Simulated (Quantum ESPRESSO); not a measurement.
Computed results, one entry a study.

## TePb (Fm-3m): modes at Γ and the response to a field

It takes space group Fm-3m (No. 225, cubic). The conventional cell has a = 6.380 Å, b = 6.380 Å, c = 6.380 Å, α = 90.00°, β = 90.00°, γ = 90.00°. Nearest to Te lie 6 Pb at 3.19 Å. Nearest to Pb lie 6 Te at 3.19 Å. Farther neighbours and most contacts between anions are not listed.

```xyz
2
Lattice="-3.1902 0.0000 3.1902 0.0000 3.1902 3.1902 -3.1902 3.1902 0.0000" Properties=species:S:1:pos:R:3 pbc="T T T"
Te   -3.1902    3.1902    3.1902
Pb    0.0000    0.0000    0.0000
```

| Quantity | Value |
| --- | --- |
| method | DFT LDA, scalar-relativistic, plane waves, PseudoDojo norm-conserving pseudopotentials |
| program | Quantum ESPRESSO 7.5 |
| settings of one run | cutoff 90 Ry, 8×8×8 k-mesh, fixed occupations, response threshold 1.00e-18, field response on, q point (0, 0, 0) |
| notes | The field response is not converged in its k mesh. ε∞, the Born charges and what follows from them are probably not converged in the k mesh. These are harmonic frequencies at zero temperature: anharmonic shifts and linewidths and thermal expansion are left out. Spin-orbit coupling is left out, which can matter for the heavy elements here. |
| space group after relaxation | Fm-3m |
| volume per atom | 32.5 Å³ |
| gap on the k-mesh | 0.576 eV |
| highest optical zone-centre mode (no LO-TO term) | 44.8 cm⁻¹ |
| highest mode moved by the LO-TO term (probably not converged in the k mesh) | 107.6 cm⁻¹ |
| mean high-frequency dielectric constant (probably not converged in the k mesh) | 34.6 |
| largest Born charge in size (third of the trace) (probably not converged in the k mesh) | 5.90 e |
| mean static dielectric constant (probably not converged in the k mesh) | 199.4 |
| imaginary optical modes at the zone centre (no q mesh in this session) | none |

At the LDA level the optical modes of TePb (Fm-3m) at the zone centre (no LO-TO term) lie at 45 cm⁻¹. Along the directions run, the highest mode that the macroscopic field moves lies at 108 cm⁻¹.

Wall times in the study that this comes from, which may hold more runs than are used here (LDA, TePb, 2 atoms), on shared hosts:

| program | run | k-mesh | cutoff | hardware | runs | wall time |
| --- | --- | --- | --- | --- | --- | --- |
| Quantum ESPRESSO's pw.x | SCF | 6×6×6 | 90 Ry | 4 MPI ranks of Arm Neoverse N1 | 1 | 16 s |
| Quantum ESPRESSO's pw.x | cell relaxation | 8×8×8 | 108 Ry | 4 MPI ranks of Arm Neoverse N1 | 1 | 4 min |
| Quantum ESPRESSO's pw.x | SCF | 8×8×8 | 90 Ry | 4 MPI ranks of Arm Neoverse N1 | 4 | 45 to 50 s each |
| Quantum ESPRESSO's ph.x | phonons by linear response | 8×8×8 | 90 Ry | 4 MPI ranks of Arm Neoverse N1 | 1 | 22 min |
| Quantum ESPRESSO's dynmat.x | zone-centre modes, IR and Raman | 8×8×8 | 90 Ry | 1 thread of Arm Neoverse N1 | 2 | 0.49 to 0.5 s each |

Each time is that of one step. Some steps read the files of earlier runs, which need not all be listed here.

[Host names and launcher messages were left out of these logs when they were recorded.]

[Logs are printed without paths, hosts, clocks, repeated set-up lines and the standing remarks that a program may print on its own settings, such as how far it seeks lower states.]

[Hosts, paths, dates, database ids (printed as entryN), source tags and the programs' standing remarks are cut or masked in the printed files.]
